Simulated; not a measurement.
# Charge state 0 of H_i (antibonding, by N) in Be3N2 (P6_3/mmc), part 2 of 2

How does the lattice of Be3N2 (P6_3/mmc) respond to H_i (antibonding, by N) at charge 0, and which states lie at the filling edge? The model is a cell of 120 host atoms with 1 H put in.

Plane-wave PAW DFT, PBEsol and r2SCAN; relaxation and single points of a defect supercell.

So far: Starting point; Relaxing the atoms, PBEsol.

## (3) Levels and charges at this geometry

Level of this step: plane-wave PAW DFT, PBEsol; single point of a neutral defect supercell on the structure relaxed with PBEsol.

The relaxed structure is kept and the sampling changed to a 2×2×2 shifted mesh. This run also reports how far each state near the gap is spread, and the spin density at the nuclei.

The sampling is now a 2×2×2 shifted mesh.

File q0_M1.point/input.yaml:

```yaml
crystal:
  checkpoint: "../q0_M1.relax.run"
  host: checkpoint
basis:
  ecutwfc: 420
  xc_grid: 2
hamiltonian:
  xc: pbesol
kpoints:
  mp_grid: { grid: [2, 2, 2], shift: [0.5, 0.5, 0.5] }
magnetization:
  spin_polarized: true
  initial_magnetization: 1
  spin_locking: { lock_magnetization: hard }
scf:
  occupations: { method: fermi_dirac, width: 0.01 }
  max_iter: 100
output:
  forces: true
  eigenvalues: true
  charged_corrections:
    epsilon: [4.54, 4.54, 5.47]
    static_epsilon: [11.71, 11.71, 32.82]
    defect_position: [0.5, 0.7713, 0.75]
  eigenstates: { localisation: true }
  populations: true
  efg: {}
checkpoint:
  read: "../q0_M1.relax.run"
  write: "../q0_M1.point.run"
  compress: false
  write_wavefunctions: false
  write_every: 100000
```

The run is started by

```console
dft run input.yaml --threads 4 --pin off --max-ram 7536MiB --backend cpu --events-out ev --progress --plain --runs-dir out
```

Numbers of over 12 decimals in the logs are rounded to 6 here.

Log:

```text
[...]
crystal.checkpoint: the structure is that of <dir>, a `relax` run, at its step 18: its result, under pbesol at a charge of 0 e; 121 atoms read, 0 with a starting moment; crystal.structure_sha256 for this input is
[...]
Crystal: 121 atoms, lattice volume = 812.349 Å³
Basis set: ecut = 420 eV, 15933 PW (Γ), exchange–correlation on 144×144×144 points (8 copies of the dense FFT grid, shifted against one another)
Bands: 314, of which v1, the nominal top of the filled ones, is band 193 counted from 1 (192 counted from 0)
Symmetry: 1 space group operations
[...]
k-points: 4 of 8 (time reversal used)
[...]
Starting moments: Σ|m| = 1 μB on 121 of 121 sites; this step starts from the density that it was given
[...]
iter 1 solved again at ethr=1.69e-7 eV; its pass at ethr=3.10e-3 eV (dr2=6.52e-4 eV) is discarded
[...]
SCF iter   6: F=-24819.082929 eV  HF=-24819.082929 eV  |F-HF|=4.54e-9  |Δ(HF+E_count)|=  7.02e-10  Δρ=4.98e-7 (↑4.03e-7 ↓4.98e-7)  dr2=5.89e-9  dr2_m=1.09e-10  M=1.000 μB ∫|m|=1.052 μB  ethr=5.58e-12  ⟨swp⟩=3.0  Hψ=4872  notcnv=0
SCF 1 converged in 6 iterations: F = -24819.082929 eV  dr2 = 5.89e-9
[...]
SCF converged after 6 iterations
Stability checked in part: among states of this total moment the steps that led to this state did not find it unstable. No probe was made; neither looks for a lower state of another moment (fixed_total_moment; see scf.lower_state_search)
Magnetization: 1.0000 μB (193.0000 up, 192.0000 down)
Absolute magnetization: 1.0542 μB (∫|ρ↑−ρ↓|, with the PAW one-centre terms)
[...]
Per-site moments (μB) at R_I (Å): [(0.000446204, 0.687596), (0.000156517, 0.687613), (0.00115082, 0.687800), [... 118 left out ...]
Free energy (F): -24819.082929 eV
[...]
Internal energy: -24819.082929 eV  (E = F + TS)
E sigma→0 (E₀):  -24819.082929 eV
Fermi energy:    9.505104 (↑ 10.432772, ↓ 8.921178) eV
[...]
--- Forces (eV/Å), atoms counted from 1 ---
  atom   1  Be     0.00025977     0.00833092     0.00427365
  atom   2  Be    -0.00123066    -0.00374705    -0.00344232
  [... 36 atoms left out ...]
  atom  39  Be    -0.00759480    -0.00044751     0.00469120
  [... 8 atoms left out ...]
  atom  48  Be     0.00057889    -0.00479477    -0.00216692
  [... 11 atoms left out ...]
  atom  60  N      0.00604002     0.00961713     0.00220776
  [... 15 atoms left out ...]
  atom  76  Be    -0.00190107    -0.00115405    -0.00268950
  [... 12 atoms left out ...]
  atom  89  N      0.00060911    -0.00579137     0.00204191
  [... 4 atoms left out ...]
  atom  94  Be    -0.00192171     0.00515663    -0.00310858
  [... 2 atoms left out ...]
  atom  97  Be     0.00835617    -0.00100818     0.00491308
  [... 9 atoms left out ...]
  atom 107  Be     0.00270685    -0.00126538    -0.00255307
  [... 10 atoms left out ...]
  atom 118  N     -0.00709501     0.01110210     0.00204372
  [... 2 atoms left out ...]
  atom 121  H     -0.00085835    -0.00036360     0.00235939
  max |Σ_I F_I| component: 4.89e-5 eV/Å
--- PAW observables at the nuclei: V_zz in 10²¹ V/m², potentials from the cell's mean, atoms counted from 1 ---
  [... 76 lines on atoms farther from the defect left out ...]
  atom  39  Be V_zz =    -0.301915   η = 0.2950   by run symmetry: allowed
            electrostatic potential = -243.471139 V   contact ρ = 235.565659 e/Å³   contact ρ_s (e/Å³): all electrons -0.019644, valence -0.015974
  [... 16 lines on atoms farther from the defect left out ...]
  atom  48  Be V_zz =    +1.207401   η = 0.0310   by run symmetry: allowed
[...]
atom  60  N  V_zz =    +2.324503   η = 0.1276   by run symmetry: allowed
[...]
atom  76  Be V_zz =    +1.210928   η = 0.0318   by run symmetry: allowed
[...]
atom  89  N  V_zz =    +2.323762   η = 0.1309   by run symmetry: allowed
[...]
atom  94  Be V_zz =    -0.275470   η = 0.2668   by run symmetry: allowed
[...]
atom  97  Be V_zz =    -0.301814   η = 0.2961   by run symmetry: allowed
[...]
atom 107  Be V_zz =    +1.208482   η = 0.0318   by run symmetry: allowed
[...]
atom 118  N  V_zz =    +2.324483   η = 0.1287   by run symmetry: allowed
[...]
atom 121  H  V_zz =    -0.268961   η = 0.0123   by run symmetry: allowed
[...]
--- Band table (eV; the first three rows and the last of 8) ---
[...]
[... further k-points left out ...]
--- Löwdin populations: 121 sites ---
  site symbol       q [e]    m [muB]
     0     Be      0.5212     0.0005
     1     Be      0.5208     0.0001
  [... 36 atoms left out ...]
    38     Be      0.5128    -0.0017
  [... 8 atoms left out ...]
    47     Be      0.5172     0.0004
  [... 11 atoms left out ...]
    59      N      6.8202     0.0647
  [... 15 atoms left out ...]
    75     Be      0.5173     0.0004
  [... 12 atoms left out ...]
    88      N      6.8202     0.0647
  [... 4 atoms left out ...]
    93     Be      0.5198     0.0004
  [... 2 atoms left out ...]
    96     Be      0.5127    -0.0017
  [... 9 atoms left out ...]
   106     Be      0.5173     0.0004
  [... 10 atoms left out ...]
   117      N      6.8201     0.0650
  [... 2 atoms left out ...]
   120      H      1.2493     0.5210
  spilling = 0.048929 (of n_electrons = 385.000000)
```

Elapsed: 4.3 min, on 4 threads of Arm Neoverse V1, shared host; peak memory 5.2 GiB; 16 min of CPU time.

Under PBEsol at a 2×2×2 shifted mesh the largest force component on this structure is 0.01 eV/Å.

States next to the filling edge at the first k-point, on the run's own zero (eigenstates.tsv). The participation number counts the atoms that a state is spread over, of 121; bands count from 0.

| spin | band | energy (eV) | occupation | participation | largest share on | share |
| --- | --- | --- | --- | --- | --- | --- |
| down | 186 | 7.228 | 1.00 | 63.0 | N111 | 0.03 |
| down | 187 | 7.329 | 1.00 | 55.9 | N30 | 0.03 |
| down | 188 | 7.407 | 1.00 | 61.2 | N85 | 0.03 |
| down | 189 | 7.411 | 1.00 | 61.0 | N57 | 0.04 |
| down | 190 | 7.424 | 1.00 | 59.0 | N87 | 0.04 |
| down | 191 | 7.715 | 1.00 | 64.7 | N115 | 0.02 |
| down | 192 | 10.051 | 0.00 | 6.9 | H121 | 0.35 |
| down | 193 | 12.291 | 0.00 | 99.8 | Be16 | 0.02 |
| down | 194 | 12.329 | 0.00 | 86.2 | Be46 | 0.02 |
| down | 195 | 12.498 | 0.00 | 81.9 | Be78 | 0.03 |
| down | 196 | 12.909 | 0.00 | 95.0 | Be16 | 0.02 |
| up | 187 | 7.317 | 1.00 | 55.8 | N30 | 0.03 |
| up | 188 | 7.398 | 1.00 | 60.6 | N56 | 0.04 |
| up | 189 | 7.400 | 1.00 | 60.4 | N85 | 0.03 |
| up | 190 | 7.413 | 1.00 | 58.5 | N87 | 0.04 |
| up | 191 | 7.704 | 1.00 | 64.2 | N57 | 0.03 |
| up | 192 | 9.007 | 1.00 | 7.6 | H121 | 0.33 |
| up | 193 | 12.284 | 0.00 | 100.6 | Be16 | 0.02 |
| up | 194 | 12.323 | 0.00 | 86.3 | Be46 | 0.02 |
| up | 195 | 12.468 | 0.00 | 82.3 | Be78 | 0.03 |
| up | 196 | 12.899 | 0.00 | 95.4 | Be76 | 0.02 |
| up | 197 | 12.956 | 0.00 | 89.0 | Be45 | 0.03 |

Under PBEsol at the first k-point of a 2×2×2 shifted mesh, the highest filled state is spin up, spread over 8 of 121 atoms, and the lowest empty one, 1.04 eV above it, is spin down, spread over 7 of 121 atoms.

Löwdin populations of the atoms near the centre, and their excess over far atoms of the same element, which can also hold differences between inequivalent host sites (the log counts sites from 0):

```csv
atom,distance from the centre (Å),electrons,excess
N118,1.05,6.820,-0.014
H121,1.22,1.249,-
Be107,1.45,0.517,-0.002
Be48,1.45,0.517,-0.002
Be97,1.92,0.513,-0.007
Be94,2.01,0.520,0.000
N89,2.03,6.820,-0.014
N60,2.03,6.820,-0.014
```

The largest moments in the atoms' spheres: H121 0.35, N118 0.05, N89 0.05, N60 0.05, N110 0.04, N51 0.04 μB.

Isotropic hyperfine couplings from the contact spin densities (Fermi contact term with core polarisation, no dipolar part), the largest:

| atom | isotope | distance from the centre (Å) | contact spin density (e/Å³) | A (MHz) |
| --- | --- | --- | --- | --- |
| H121 | 1H | 1.22 | 1.48 | 977.6 |
| N110 | 14N | 2.90 | 0.274 | 13.1 |
| N79 | 14N | 3.38 | 0.274 | 13.1 |
| N51 | 14N | 2.90 | 0.274 | 13.1 |
| N118 | 14N | 1.05 | 0.254 | 12.2 |
| N60 | 14N | 2.03 | 0.253 | 12.1 |
| N89 | 14N | 2.03 | 0.253 | 12.1 |
| N109 | 14N | 3.58 | 0.0969 | 4.6 |
| N50 | 14N | 4.34 | 0.0965 | 4.6 |
| N81 | 14N | 4.34 | 0.0956 | 4.6 |

## (4) Single point, r2SCAN

r2SCAN on the same structure is run to see how far the result rests on the functional, though not on the errors that semilocal functionals share; the sampling changes too, to one point at (¼, ¼, ¼), so differences hold both changes. This run also reports how far each state near the gap is spread, and the spin density at the nuclei.

The sampling is now one point at (¼, ¼, ¼).

File q0_M1.r2scan/input.yaml:

```yaml
crystal:
  checkpoint: "../q0_M1.relax.run"
  host: checkpoint
basis:
  ecutwfc: 500
  xc_grid: 2
hamiltonian:
  xc: r2scan
kpoints:
  mp_grid: { grid: [1, 1, 1], shift: [0.25, 0.25, 0.25] }
magnetization:
  spin_polarized: true
  initial_magnetization: 1
  spin_locking: { lock_magnetization: hard }
scf:
  occupations: { method: fermi_dirac, width: 0.01 }
  max_iter: 100
output:
  forces: true
  eigenvalues: true
  charged_corrections:
    epsilon: [4.54, 4.54, 5.47]
    static_epsilon: [11.71, 11.71, 32.82]
    defect_position: [0.5, 0.7713, 0.75]
  eigenstates: { localisation: true }
  populations: true
  efg: {}
  band_densities: [{ bands: [v1, v1] }, { bands: [c1, c1] }]
  write_density: true
  write_potential: true
  volumetric_format: npy
checkpoint:
  write: "../q0_M1.r2scan.run"
  compress: false
  write_wavefunctions: false
  write_every: 100000
```

Log:

```text
[...]
Warning: This run holds its total moment fixed (magnetization.spin_locking.lock_magnetization: hard) and mixes its density by anderson or broyden (scf.mixing.algorithm, typed or taken by auto). [...]
[...]
Crystal: 121 atoms, lattice volume = 812.349 Å³
Basis set: ecut = 500 eV, 20549 PW (Γ), exchange–correlation on 144×144×144 points (8 copies of the dense FFT grid, shifted against one another)
Bands: 314, of which v1, the nominal top of the filled ones, is band 193 counted from 1 (192 counted from 0)
Symmetry: 1 space group operations
[...]
k-points: 1
[...]
Starting moments: Σ|m| = 1 μB on 1 of 121 sites
[...]
--- Löwdin populations: 121 sites ---
  site symbol       q [e]    m [muB]
     0     Be      0.5051     0.0003
     1     Be      0.5047    -0.0000
[...]
38     Be      0.4971    -0.0039
[...]
47     Be      0.4991    -0.0008
[...]
59      N      6.8727     0.0670
[...]
75     Be      0.4991    -0.0008
[...]
88      N      6.8726     0.0673
[...]
93     Be      0.5040     0.0002
  [... 2 atoms left out ...]
    96     Be      0.4970    -0.0040
  [... 9 atoms left out ...]
   106     Be      0.4991    -0.0008
  [... 10 atoms left out ...]
   117      N      6.8725     0.0674
  [... 2 atoms left out ...]
   120      H      1.2410     0.5729
  spilling = 0.045488 (of n_electrons = 385.000000)
--- Band densities, each state counted as filled ---
  window                                       electrons  max residual (eV)  cut levels
  bands: [v1, v1]                    1.000000 + 1.000000             2.5e-4           0
  bands: [c1, c1]                    1.000000 + 1.000000             1.9e-4           0
[key lines of the parts left out:]
SCF converged after 14 iterations
Magnetization: 1.0000 μB (193.0000 up, 192.0000 down)
Free energy (F): -25346.170019 eV
Fermi energy:    9.619707 (↑ 10.803573, ↓ 9.070206) eV
```

Wall time 2.3 min (4 threads); peak memory 3.6 GiB; 8.9 min of CPU time.

Under r2SCAN at one point at (¼, ¼, ¼) the largest force component on this structure is 0.05 eV/Å.

Under r2SCAN at one point at (¼, ¼, ¼), the highest filled state is spin up, spread over 8 of 121 atoms, and the lowest empty one, 1.90 eV above it, is spin down, spread over 6 of 121 atoms.

The largest moments in the atoms' spheres: H121 0.40, N89 0.05, N118 0.05, N60 0.05, N51 0.05, N110 0.05 μB.

Isotropic hyperfine couplings from the contact spin densities (Fermi contact term with core polarisation, no dipolar part), the largest:

```csv
atom,isotope,distance from the centre (Å),contact spin density (e/Å³),A (MHz)
H121,1H,1.22,1.75,1159.4
N118,14N,1.05,0.340,16.3
N89,14N,2.03,0.340,16.3
N60,14N,2.03,0.339,16.2
N110,14N,2.90,0.328,15.7
```

Spin density in the bc plane at fractional x = 0.500, through the centre, with atoms of Be and N and H within 0.45 Å of it.

Ten even steps from '_' (-0.04 × 1e-1 e/Å³) to '@' (7.87 × 1e-1 e/Å³), each cell a mean:
```
______________________________________________________..
____________________________________________..::..______
__________________________________________..==%%++..____
____________________________________________==@@++..____
____________________________________________......______
______________________________________..________________
________________________________________________________
________________________________________________________
________________________________________________________
________________________________________________________
________________________________________________________
________________________________________________________
________________________________________________________
________________________________________________________
________________________________________________________
________________________________________________________
________________________________________________________
________________________________________________________
________________________________________________________
________________________________________________________
________________________________________________________
________________________________________________________
________________________________________________________
______________________________________________________..
```
Columns run along b (9.8 Å), rows up along c (9.7 Å). Atoms in or near the plane, at fractional coordinates: Be at (0.33, 0.08), Be at (0.17, 0.58), Be at (0.16, 0.92), Be at (0.33, 0.42), Be at (0.00, 0.24), Be at (0.00, 0.73), N at (0.00, 0.01), N at (0.00, 0.50), N at (0.33, 0.25), N at (0.17, 0.75), Be at (0.83, 0.08), Be at (0.66, 0.58), Be at (0.67, 0.92), Be at (0.83, 0.42) and more.

From the caveats of place-levels on the PBEsol run of this state at a 2×2×2 shifted mesh, each cut to its opening words:

- charge 0 (1 μB): the far atoms show a dipole or second moment of the defect's charge, for which the correction takes or leaves out 0.121 eV: further moments aren't read, and [...]

## (5) Results

| Item | Value |
| --- | --- |
| charge | 0 |
| total moment | 1.00 μB, locked in the input |
| energy gained in the first finished relaxation of this state as set up | 4.26 eV, from the start as set up |
| largest displacement from the places given at the start (PBEsol) | 1.22 Å |
| neighbours of H121 (PBEsol) | Be 1.69, Be 1.70, Be 1.70, N 1.98, N 1.98, N 1.98 Å |
| highest filled state at the first k-point (PBEsol, 2×2×2 shifted mesh) | spin up, spread over 8 of 121 atoms |
| lowest empty state at the first k-point (PBEsol, 2×2×2 shifted mesh) | 1.04 eV above it, spin down, spread over 7 of 121 atoms |
| largest moment in an atom's sphere (PBEsol, 2×2×2 shifted mesh) | 0.35 μB on H121 |
| largest contact hyperfine coupling (PBEsol, 2×2×2 shifted mesh) | 978 MHz (1H, H121) |
| highest filled state at the first k-point (r2SCAN, one point at (¼, ¼, ¼)) | spin up, spread over 8 of 121 atoms |
| lowest empty state at the first k-point (r2SCAN, one point at (¼, ¼, ¼)) | 1.90 eV above it, spin down, spread over 6 of 121 atoms |
| largest moment in an atom's sphere (r2SCAN, one point at (¼, ¼, ¼)) | 0.40 μB on H121 |
| largest contact hyperfine coupling (r2SCAN, one point at (¼, ¼, ¼)) | 1159 MHz (1H, H121) |

What this shows: At charge 0 the cell relaxes by 4.26 eV from its start (a figure that depends in part on that start) in its first finished relaxation; after the last one (PBEsol) atoms stand up to 1.22 Å from the places given at the start; at the first k-point (PBEsol, 2×2×2 shifted mesh) the highest filled state is spread over 8 of 121 atoms and the lowest empty one lies 1.04 eV above it. place-levels (PBEsol) holds charge 0 at 1 μB, and puts (+1/0) at 3.35 eV (no change of the lowest state) and (0/−1) at 1.21 eV (no change of the lowest state) above the valence top, with a gap of 3.25 eV. The energy fell by 4.265 eV from the randomly displaced start; against the sites as typed, H121 ends farthest off, by 1.22 Å. H121 ends 1.22 Å from where it was put, so the defect's name tells the start alone. Keep in mind (PBEsol results): PBEsol makes the gap too small and tends to spread out bound carriers.

[Logs are printed without paths, hosts, clocks, repeated set-up lines and the standing remarks that a program may print on its own settings, such as how far it seeks lower states.]

[Hosts, paths, dates, database ids (printed as entryN), source tags and the programs' standing remarks are cut or masked in the printed files.]

[A defect's name tells the site on which it was built; relaxed atoms can leave that site.]

[For some hosts the program warned that the k-mesh of the response run may be too coarse for force constants and the static dielectric constant; such warnings are not shown here.]
